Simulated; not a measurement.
Consider CsGeCl3 (R3m).

Symmetry: R3m, No. 160, trigonal system. Conventional cell: a = 7.694 Å, b = 7.694 Å, c = 9.535 Å, α = 90.00°, β = 90.00°, γ = 120.00°. Nearest to Cs lie 12 Cl at 3.86 to 3.90 Å. Ge has 3 Cl at 2.37 Å nearest. Cl has 2 Ge at 2.37 to 3.10 Å and 4 Cs at 3.86 to 3.90 Å nearest. Farther neighbours and most contacts between anions are not listed.

```xyz
5
Lattice="3.8468 2.2210 3.1783 -3.8468 2.2210 3.1783 0.0000 -4.4419 3.1783" Properties=species:S:1:pos:R:3 pbc="T T T"
Cs    0.0000    0.0000    9.5197
Ge    0.0000    0.0000    4.9156
Cl    0.0000   -2.0074    6.1725
Cl   -1.7385    1.0037    6.1725
Cl    1.7385    1.0037    6.1725
```

The cell and positions are those that the Materials Project relaxed with its own functionals (PBE, PBE+U or r2SCAN), kept fixed. At the settings of the band run the largest force is still 0.31 eV/Å. Spin-orbit coupling is left out unless a run names it. PAW set soft_2, made with PBE.

Gaps computed with an electronic-structure code without a self-energy: PBE 2.10 eV, PBE+SOC 2.01 eV and HSE06 2.85 eV.

Question: What gap should G0W0 on PBE give (4×4×4 mesh, 968 empty bands, screening to 190 eV, default PAW files)?

About 3.59 eV: on its mesh the run moves the gap from 2.10 eV by +1.48 eV. Among the scalar-relativistic levels given, HSE06 is nearest (−0.74 eV). Spin-orbit coupling is not in that value; its −0.09 eV at the PBE level would bring it to about 3.49 eV. Bands and cutoff are finite, so the gap is not at the basis limit. The miss can reach some tenths of an eV and take either sign; the mesh is an error of its own. The many-body steps are scalar-relativistic: spin-orbit coupling is not in them.

Wall times in the study that this comes from, which may hold more runs than are used here (CsGeCl3, 5 atoms, k-mesh 4×4×4, cutoff 420 eV), all on 1 × NVIDIA H100 80GB HBM3 (shared by up to 3 runs) with 3 threads of AMD EPYC 7R13 (Zen 3), shared host:

| run | level | empty bands | screening cutoff | frequencies | wall time |
| --- | --- | --- | --- | --- | --- |
| SCF and bands | PBE | – | – | – | 4.2 s |
| G0W0 | PBE | 968 | 190 eV | contour deformation | 45 s |
| SCF and bands | HSE06 | – | – | – | 31 s |
| SCF and bands | PBE, spin-orbit | – | – | – | 3.1 s |

[Paths, hosts, dates, memory and timing lines, banners, echoed tables and standing remarks are left out of the program output.]

[Logs are printed without paths, hosts, clocks, repeated set-up lines and the standing remarks that a program may print on its own settings, such as how far it seeks lower states.]

[Runs of the session that timed out or met a known fault of the program may be left out.]

[Cells called generated may have been cut or substituted from an entry of the Crystallography Open Database or the Materials Project.]

[Hosts, paths, dates, database ids (printed as entryN), source tags and the programs' standing remarks are cut or masked in the printed files.]
